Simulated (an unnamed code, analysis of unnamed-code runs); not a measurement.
# Li9S3N (Pm-3m): the host for defect calculations, part 2 of 3

Aim: the runs on the perfect crystal Li9S3N (Pm-3m) that a defect calculation needs first.

unnamed code; plane-wave PAW DFT, PBEsol; single point of the host's primitive cell on a dense mesh (the session's first sound run).

So far: Set-up; Primitive cell on a dense mesh; Self-consistent run.

## (4) Defect free supercell relaxed from its symmetric sites

This cell, the one that will hold the defects, is built from the relaxed host. Its coarser k-points can move the atoms a little, so it is relaxed from the symmetric sites, as the reference for the test of stability.

This step: plane-wave PAW DFT, PBEsol; relaxation of the defect-free supercell from its symmetric sites (unnamed code).

The input, pristine.symmetric/input.yaml:

```yaml
crystal:
  lattice:
    - [10.9094560367, 5.4547280184, 0.0]
    - [-5.4547280184, 5.4547280184, 0.0]
    - [0.0, 0.0, 10.9094560367]
  atoms:
    - { symbol: Li, position: [0.0, 0.2169627367, 0.3915186316] }
    - { symbol: Li, position: [0.3333333333, 0.8836294034, 0.3915186316] }
    - { symbol: Li, position: [0.6666666667, 0.55029607, 0.3915186316] }
    - { symbol: Li, position: [0.1446418244, 0.0723209122, 0.1084813684] }
    - { symbol: Li, position: [0.4779751577, 0.7389875789, 0.1084813684] }
    - { symbol: Li, position: [0.8113084911, 0.4056542455, 0.1084813684] }
    - { symbol: Li, position: [0.1886915089, 0.5943457545, 0.3915186316] }
    - { symbol: Li, position: [0.5220248423, 0.2610124211, 0.3915186316] }
    - { symbol: Li, position: [0.8553581756, 0.9276790878, 0.3915186316] }
    - { symbol: Li, position: [0.0, 0.7830372633, 0.1084813684] }
    - { symbol: Li, position: [0.3333333333, 0.44970393, 0.1084813684] }
    - { symbol: Li, position: [0.6666666667, 0.1163705966, 0.1084813684] }
    - { symbol: Li, position: [0.0, 0.2169627367, 0.1084813684] }
    - { symbol: Li, position: [0.3333333333, 0.8836294034, 0.1084813684] }
    - { symbol: Li, position: [0.6666666667, 0.55029607, 0.1084813684] }
    - { symbol: Li, position: [0.1886915089, 0.5943457545, 0.1084813684] }
    - { symbol: Li, position: [0.5220248423, 0.2610124211, 0.1084813684] }
    - { symbol: Li, position: [0.8553581756, 0.9276790878, 0.1084813684] }
    - { symbol: Li, position: [0.0, 0.5, 0.25] }
    - { symbol: Li, position: [0.3333333333, 0.1666666667, 0.25] }
    - { symbol: Li, position: [0.6666666667, 0.8333333333, 0.25] }
    - { symbol: Li, position: [0.0, 0.7830372633, 0.3915186316] }
    - { symbol: Li, position: [0.3333333333, 0.44970393, 0.3915186316] }
    - { symbol: Li, position: [0.6666666667, 0.1163705966, 0.3915186316] }
    - { symbol: Li, position: [0.1446418244, 0.0723209122, 0.3915186316] }
    - { symbol: Li, position: [0.4779751577, 0.7389875789, 0.3915186316] }
    - { symbol: Li, position: [0.8113084911, 0.4056542455, 0.3915186316] }
    - { symbol: S, position: [0.0, 0.5, 0.0] }
    - { symbol: S, position: [0.3333333333, 0.1666666667, 0.0] }
    - { symbol: S, position: [0.6666666667, 0.8333333333, 0.0] }
    - { symbol: S, position: [0.1666666667, 0.3333333333, 0.25] }
    - { symbol: S, position: [0.5, 0.0, 0.25] }
    - { symbol: S, position: [0.8333333333, 0.6666666667, 0.25] }
    - { symbol: S, position: [0.1666666667, 0.8333333333, 0.25] }
    - { symbol: S, position: [0.5, 0.5, 0.25] }
    - { symbol: S, position: [0.8333333333, 0.1666666667, 0.25] }
    - { symbol: "N", position: [0.0, 0.0, 0.0] }
    - { symbol: "N", position: [0.3333333333, 0.6666666667, 0.0] }
    - { symbol: "N", position: [0.6666666667, 0.3333333333, 0.0] }
    - { symbol: Li, position: [0.0, 0.2169627367, 0.8915186316] }
    - { symbol: Li, position: [0.3333333333, 0.8836294034, 0.8915186316] }
    - { symbol: Li, position: [0.6666666667, 0.55029607, 0.8915186316] }
    - { symbol: Li, position: [0.1446418244, 0.0723209122, 0.6084813684] }
    - { symbol: Li, position: [0.4779751577, 0.7389875789, 0.6084813684] }
    - { symbol: Li, position: [0.8113084911, 0.4056542455, 0.6084813684] }
    - { symbol: Li, position: [0.1886915089, 0.5943457545, 0.8915186316] }
    - { symbol: Li, position: [0.5220248423, 0.2610124211, 0.8915186316] }
    - { symbol: Li, position: [0.8553581756, 0.9276790878, 0.8915186316] }
    - { symbol: Li, position: [0.0, 0.7830372633, 0.6084813684] }
    - { symbol: Li, position: [0.3333333333, 0.44970393, 0.6084813684] }
    - { symbol: Li, position: [0.6666666667, 0.1163705966, 0.6084813684] }
    - { symbol: Li, position: [0.0, 0.2169627367, 0.6084813684] }
    - { symbol: Li, position: [0.3333333333, 0.8836294034, 0.6084813684] }
    - { symbol: Li, position: [0.6666666667, 0.55029607, 0.6084813684] }
    - { symbol: Li, position: [0.1886915089, 0.5943457545, 0.6084813684] }
    - { symbol: Li, position: [0.5220248423, 0.2610124211, 0.6084813684] }
    - { symbol: Li, position: [0.8553581756, 0.9276790878, 0.6084813684] }
    - { symbol: Li, position: [0.0, 0.5, 0.75] }
    - { symbol: Li, position: [0.3333333333, 0.1666666667, 0.75] }
    - { symbol: Li, position: [0.6666666667, 0.8333333333, 0.75] }
    - { symbol: Li, position: [0.0, 0.7830372633, 0.8915186316] }
    - { symbol: Li, position: [0.3333333333, 0.44970393, 0.8915186316] }
    - { symbol: Li, position: [0.6666666667, 0.1163705966, 0.8915186316] }
    - { symbol: Li, position: [0.1446418244, 0.0723209122, 0.8915186316] }
    - { symbol: Li, position: [0.4779751577, 0.7389875789, 0.8915186316] }
    - { symbol: Li, position: [0.8113084911, 0.4056542455, 0.8915186316] }
    - { symbol: S, position: [0.0, 0.5, 0.5] }
    - { symbol: S, position: [0.3333333333, 0.1666666667, 0.5] }
    - { symbol: S, position: [0.6666666667, 0.8333333333, 0.5] }
    - { symbol: S, position: [0.1666666667, 0.3333333333, 0.75] }
    - { symbol: S, position: [0.5, 0.0, 0.75] }
    - { symbol: S, position: [0.8333333333, 0.6666666667, 0.75] }
    - { symbol: S, position: [0.1666666667, 0.8333333333, 0.75] }
    - { symbol: S, position: [0.5, 0.5, 0.75] }
    - { symbol: S, position: [0.8333333333, 0.1666666667, 0.75] }
    - { symbol: "N", position: [0.0, 0.0, 0.5] }
    - { symbol: "N", position: [0.3333333333, 0.6666666667, 0.5] }
    - { symbol: "N", position: [0.6666666667, 0.3333333333, 0.5] }
basis:
  ecutwfc: 280
  xc_grid: 2
hamiltonian:
  xc: pbesol
kpoints:
  mp_grid: { grid: [1, 1, 1] }
scf:
  occupations: { method: fermi_dirac, width: 0.01 }
  max_iter: 80
output:
  forces: true
relax:
  f_tol: 0.01
  max_steps: 60
  escape_saddle: false
checkpoint:
  write: "../pristine.symmetric.run"
  compress: false
  write_wavefunctions: false
  write_every: 100000
```

Launch:

```
> dft run input.yaml --threads 4 --pin off --max-ram 7536MiB --backend cpu --events-out ev --progress --plain --runs-dir out
```

Numbers of over 12 decimals in the logs are rounded to 6 here.

The log of the run:

```text
[... repeated set-up lines and file paths are left out, and long positions are rounded to six places ...]
[...]
Crystal: 78 atoms, lattice volume = 973.802 Å³
Basis set: ecut = 280 eV, 10397 PW (Γ), exchange–correlation on 144×90×120 points (8 copies of the dense FFT grid, shifted against one another)
Bands: 228, of which v1, the nominal top of the filled ones, is band 150 counted from 1 (149 counted from 0)
Symmetry: 48 space group operations
[...]
k-points: 1
[...]
SCF iter   1: F=—  HF=-29237.557189 eV  |F-HF|=—  |Δ(HF+E_count)|=         —  Δρ=8.87e-3  dr2=5.46e-1  ethr=1.77e-3  ⟨swp⟩=5.0  Hψ=868  notcnv=0  defer=49
[...]
SCF iter   6: F=-29237.399438 eV  HF=-29237.399438 eV  |F-HF|=5.37e-9  |Δ(HF+E_count)|=   5.49e-8  Δρ=3.70e-6  dr2=1.73e-7  ethr=8.33e-10  ⟨swp⟩=4.0  Hψ=516  notcnv=0
SCF 1 converged in 6 iterations: F = -29237.399438 eV  dr2 = 1.73e-7
[...]
relax step   1: F+E_penalty+E_count = -29237.39943799 eV  Δ(F+E_penalty+E_count) = +0.000e0 eV  max|allowed force component| = 5.733e-2 eV/Å  Δτ_max = 0.0000 Å  (6 SCF iters, dr2 threshold 2.50e-6 eV, accepted)
[... the SCF cycles and remarks between the steps are left out from here to the last step ...]
relax step   2: F+E_penalty+E_count = -29237.41133508 eV  Δ(F+E_penalty+E_count) = -1.190e-2 eV  max|allowed force component| = 2.448e-2 eV/Å  Δτ_max = 0.0080 Å  (6 SCF iters, dr2 threshold 2.05e-7 eV, accepted)
relax step   3: F+E_penalty+E_count = -29237.41439677 eV  Δ(F+E_penalty+E_count) = -3.062e-3 eV  max|allowed force component| = 1.001e-2 eV/Å  Δτ_max = 0.0079 Å  (6 SCF iters, accepted)
SCF iter   1: F=—  HF=-29237.416917 eV  |F-HF|=—  |Δ(HF+E_count)|=         —  Δρ=1.23e-4  dr2=1.30e-4  ethr=3.53e-7  ⟨swp⟩=4.0  Hψ=401  notcnv=0  defer=74
[...]
SCF iter   6: F=-29237.414604 eV  HF=-29237.414604 eV  |F-HF|=4.37e-11  |Δ(HF+E_count)|=   1.08e-9  Δρ=9.07e-8  dr2=7.34e-11  ethr=1.00e-12  ⟨swp⟩=1.0  Hψ=482  notcnv=0
SCF 4 converged in 6 iterations: F = -29237.414604 eV  dr2 = 7.34e-11
relax step   4: F+E_penalty+E_count = -29237.41460388 eV  Δ(F+E_penalty+E_count) = -2.071e-4 eV  max|allowed force component| = 5.364e-3 eV/Å  Δτ_max = 0.0019 Å  (6 SCF iters, accepted)
SCF converged after 6 iterations
Free energy (F): -29237.414604 eV
[...]
Internal energy: -29237.414604 eV  (E = F + TS)
E sigma→0 (E₀):  -29237.414604 eV
Fermi energy:    4.917089 eV
[...]
--- Forces (eV/Å), atoms counted from 1 ---
  atom   1  Li     0.00159443    -0.00159443    -0.00536423
  atom   2  Li     0.00159443    -0.00159443    -0.00536423
  atom   3  Li     0.00159443    -0.00159443    -0.00536423
  atom   4  Li    -0.00250222    -0.00250222     0.00241683
  atom   5  Li    -0.00250222    -0.00250222     0.00241683
  atom   6  Li    -0.00250222    -0.00250222     0.00241683
  atom   7  Li     0.00250222     0.00250222    -0.00241683
  atom   8  Li     0.00250222     0.00250222    -0.00241683
  atom   9  Li     0.00250222     0.00250222    -0.00241683
  atom  10  Li    -0.00159443     0.00159443     0.00536423
  atom  11  Li    -0.00159443     0.00159443     0.00536423
  atom  12  Li    -0.00159443     0.00159443     0.00536423
  atom  13  Li     0.00159443    -0.00159443     0.00536423
  atom  14  Li     0.00159443    -0.00159443     0.00536423
  atom  15  Li     0.00159443    -0.00159443     0.00536423
  atom  16  Li     0.00250222     0.00250222     0.00241683
  atom  17  Li     0.00250222     0.00250222     0.00241683
  atom  18  Li     0.00250222     0.00250222     0.00241683
  atom  19  Li    -0.00000000     0.00000000     0.00000000
  atom  20  Li     0.00000000    -0.00000000     0.00000000
  atom  21  Li     0.00000000    -0.00000000    -0.00000000
  atom  22  Li    -0.00159443     0.00159443    -0.00536423
  atom  23  Li    -0.00159443     0.00159443    -0.00536423
  atom  24  Li    -0.00159443     0.00159443    -0.00536423
  atom  25  Li    -0.00250222    -0.00250222    -0.00241683
  atom  26  Li    -0.00250222    -0.00250222    -0.00241683
  atom  27  Li    -0.00250222    -0.00250222    -0.00241683
  atom  28  S     -0.00000000    -0.00000000     0.00000000
  atom  29  S     -0.00000000     0.00000000    -0.00000000
  atom  30  S      0.00000000     0.00000000    -0.00000000
  atom  31  S      0.00000000    -0.00000000     0.00000000
  atom  32  S     -0.00000000     0.00000000     0.00000000
  atom  33  S      0.00000000     0.00000000     0.00000000
  atom  34  S      0.00000000    -0.00000000     0.00000000
  atom  35  S      0.00000000     0.00000000    -0.00000000
  atom  36  S      0.00000000     0.00000000     0.00000000
  atom  37  N      0.00000000     0.00000000     0.00000000
  atom  38  N     -0.00000000     0.00000000    -0.00000000
  atom  39  N     -0.00000000    -0.00000000    -0.00000000
  atom  40  Li     0.00159443    -0.00159443    -0.00536423
[...]
atom  67  S      0.00000000    -0.00000000     0.00000000
  atom  68  S     -0.00000000     0.00000000    -0.00000000
  atom  69  S      0.00000000     0.00000000    -0.00000000
  atom  70  S      0.00000000     0.00000000     0.00000000
  atom  71  S      0.00000000     0.00000000     0.00000000
  atom  72  S      0.00000000    -0.00000000     0.00000000
  atom  73  S      0.00000000    -0.00000000     0.00000000
  atom  74  S     -0.00000000    -0.00000000    -0.00000000
  atom  75  S      0.00000000     0.00000000     0.00000000
  atom  76  N      0.00000000     0.00000000     0.00000000
  atom  77  N      0.00000000    -0.00000000     0.00000000
  atom  78  N      0.00000000     0.00000000    -0.00000000
  max |Σ_I F_I| component: 4.34e-18 eV/Å
--- Relaxed structure (4 steps of the walk, 4 accepted, 0 SCFs on fresh bases) ---
  F+E_penalty+E_count = -29237.41460388 eV   max|allowed force component| = 5.364e-3 eV/Å
  atoms:
    - { symbol: Li, position: [1.3877787807814457e-17, 0.217916, 0.392691] }
    - { symbol: Li, position: [0.333333, 0.884583, 0.392691] }
    - { symbol: Li, position: [0.666667, 0.551249, 0.392691] }
    - { symbol: Li, position: [0.144222, 0.072111, 0.109416] }
    - { symbol: Li, position: [0.477555, 0.738778, 0.109416] }
    - { symbol: Li, position: [0.810889, 0.405444, 0.109416] }
    - { symbol: Li, position: [0.189111, 0.594556, 0.390584] }
    - { symbol: Li, position: [0.522445, 0.261222, 0.390584] }
    - { symbol: Li, position: [0.855778, 0.927889, 0.390584] }
    - { symbol: Li, position: [1.1102230246251565e-16, 0.782084, 0.107309] }
    - { symbol: Li, position: [0.333333, 0.448751, 0.107309] }
    - { symbol: Li, position: [0.666667, 0.115417, 0.107309] }
    - { symbol: Li, position: [1.3877787807814457e-17, 0.217916, 0.107309] }
    - { symbol: Li, position: [0.333333, 0.884583, 0.107309] }
    - { symbol: Li, position: [0.666667, 0.551249, 0.107309] }
    - { symbol: Li, position: [0.189111, 0.594556, 0.109416] }
    - { symbol: Li, position: [0.522445, 0.261222, 0.109416] }
    - { symbol: Li, position: [0.855778, 0.927889, 0.109416] }
    - { symbol: Li, position: [0.0, 0.500000, 0.250000] }
    - { symbol: Li, position: [0.333333, 0.166667, 0.250000] }
    - { symbol: Li, position: [0.666667, 0.833333, 0.250000] }
    - { symbol: Li, position: [1.1102230246251565e-16, 0.782084, 0.392691] }
    - { symbol: Li, position: [0.333333, 0.448751, 0.392691] }
    - { symbol: Li, position: [0.666667, 0.115417, 0.392691] }
    - { symbol: Li, position: [0.144222, 0.072111, 0.390584] }
    - { symbol: Li, position: [0.477555, 0.738778, 0.390584] }
    - { symbol: Li, position: [0.810889, 0.405444, 0.390584] }
    - { symbol: S, position: [0.0, 0.500000, 0] }
    - { symbol: S, position: [0.333333, 0.166667, 0] }
    - { symbol: S, position: [0.666667, 0.833333, 0] }
    - { symbol: S, position: [0.166667, 0.333333, 0.250000] }
    - { symbol: S, position: [0.500000, 0.0, 0.250000] }
    - { symbol: S, position: [0.833333, 0.666667, 0.250000] }
    - { symbol: S, position: [0.166667, 0.833333, 0.250000] }
    - { symbol: S, position: [0.500000, 0.500000, 0.250000] }
    - { symbol: S, position: [0.833333, 0.166667, 0.250000] }
    - { symbol: N, position: [0, 0, 0] }
    - { symbol: N, position: [0.333333, 0.666667, 0] }
    - { symbol: N, position: [0.666667, 0.333333, 0] }
    - { symbol: Li, position: [1.3877787807814457e-17, 0.217916, 0.892691] }
    - { symbol: Li, position: [0.333333, 0.884583, 0.892691] }
    - { symbol: Li, position: [0.666667, 0.551249, 0.892691] }
    - { symbol: Li, position: [0.144222, 0.072111, 0.609416] }
    - { symbol: Li, position: [0.477555, 0.738778, 0.609416] }
    - { symbol: Li, position: [0.810889, 0.405444, 0.609416] }
    - { symbol: Li, position: [0.189111, 0.594556, 0.890584] }
    - { symbol: Li, position: [0.522445, 0.261222, 0.890584] }
    - { symbol: Li, position: [0.855778, 0.927889, 0.890584] }
    - { symbol: Li, position: [1.1102230246251565e-16, 0.782084, 0.607309] }
    - { symbol: Li, position: [0.333333, 0.448751, 0.607309] }
    - { symbol: Li, position: [0.666667, 0.115417, 0.607309] }
    - { symbol: Li, position: [1.3877787807814457e-17, 0.217916, 0.607309] }
    - { symbol: Li, position: [0.333333, 0.884583, 0.607309] }
    - { symbol: Li, position: [0.666667, 0.551249, 0.607309] }
    - { symbol: Li, position: [0.189111, 0.594556, 0.609416] }
    - { symbol: Li, position: [0.522445, 0.261222, 0.609416] }
    - { symbol: Li, position: [0.855778, 0.927889, 0.609416] }
    - { symbol: Li, position: [0.0, 0.500000, 0.750000] }
    - { symbol: Li, position: [0.333333, 0.166667, 0.750000] }
    - { symbol: Li, position: [0.666667, 0.833333, 0.750000] }
    - { symbol: Li, position: [1.1102230246251565e-16, 0.782084, 0.892691] }
    - { symbol: Li, position: [0.333333, 0.448751, 0.892691] }
    - { symbol: Li, position: [0.666667, 0.115417, 0.892691] }
    - { symbol: Li, position: [0.144222, 0.072111, 0.890584] }
    - { symbol: Li, position: [0.477555, 0.738778, 0.890584] }
    - { symbol: Li, position: [0.810889, 0.405444, 0.890584] }
    - { symbol: S, position: [0.0, 0.500000, 0.500000] }
    - { symbol: S, position: [0.333333, 0.166667, 0.500000] }
    - { symbol: S, position: [0.666667, 0.833333, 0.500000] }
    - { symbol: S, position: [0.166667, 0.333333, 0.750000] }
    - { symbol: S, position: [0.500000, 0.0, 0.750000] }
    - { symbol: S, position: [0.833333, 0.666667, 0.750000] }
    - { symbol: S, position: [0.166667, 0.833333, 0.750000] }
    - { symbol: S, position: [0.500000, 0.500000, 0.750000] }
    - { symbol: S, position: [0.833333, 0.166667, 0.750000] }
    - { symbol: N, position: [0, 0, 0.500000] }
    - { symbol: N, position: [0.333333, 0.666667, 0.500000] }
    - { symbol: N, position: [0.666667, 0.333333, 0.500000] }
```

Elapsed: 6.8 s, on 4 threads of Arm Neoverse V2, shared host; peak memory 0.69 GiB.

Step by step:

```csv
step,energy less that of the first step (eV),largest force component (eV/Å)
1,0.0000,0.0573
2,-0.0119,0.0245
3,-0.0150,0.0100
4,-0.0152,0.0054
```

Forces are held to the 48 operations that the run works with; a distortion that breaks them can't arise in this run.

The atoms that moved most (Å):

```csv
atom,dx,dy,dz,length
Li42,-0.005,0.005,0.013,0.015
Li62,0.005,-0.005,0.013,0.015
Li3,-0.005,0.005,0.013,0.015
Li23,0.005,-0.005,0.013,0.015
Li15,-0.005,0.005,-0.013,0.015
Li54,-0.005,0.005,-0.013,0.015
Li11,0.005,-0.005,-0.013,0.015
Li50,0.005,-0.005,-0.013,0.015
```

(Part 2 of 3 ends here.)

[Logs are printed without paths, hosts, clocks, repeated set-up lines and the standing remarks that a program may print on its own settings, such as how far it seeks lower states.]

[Hosts, paths, dates, database ids (printed as entryN), source tags and the programs' standing remarks are cut or masked in the printed files.]

[Runs of the host that timed out are not shown.]

[For some hosts the program warned that the k-mesh of the response run may be too coarse for force constants and the static dielectric constant; such warnings are not always shown.]
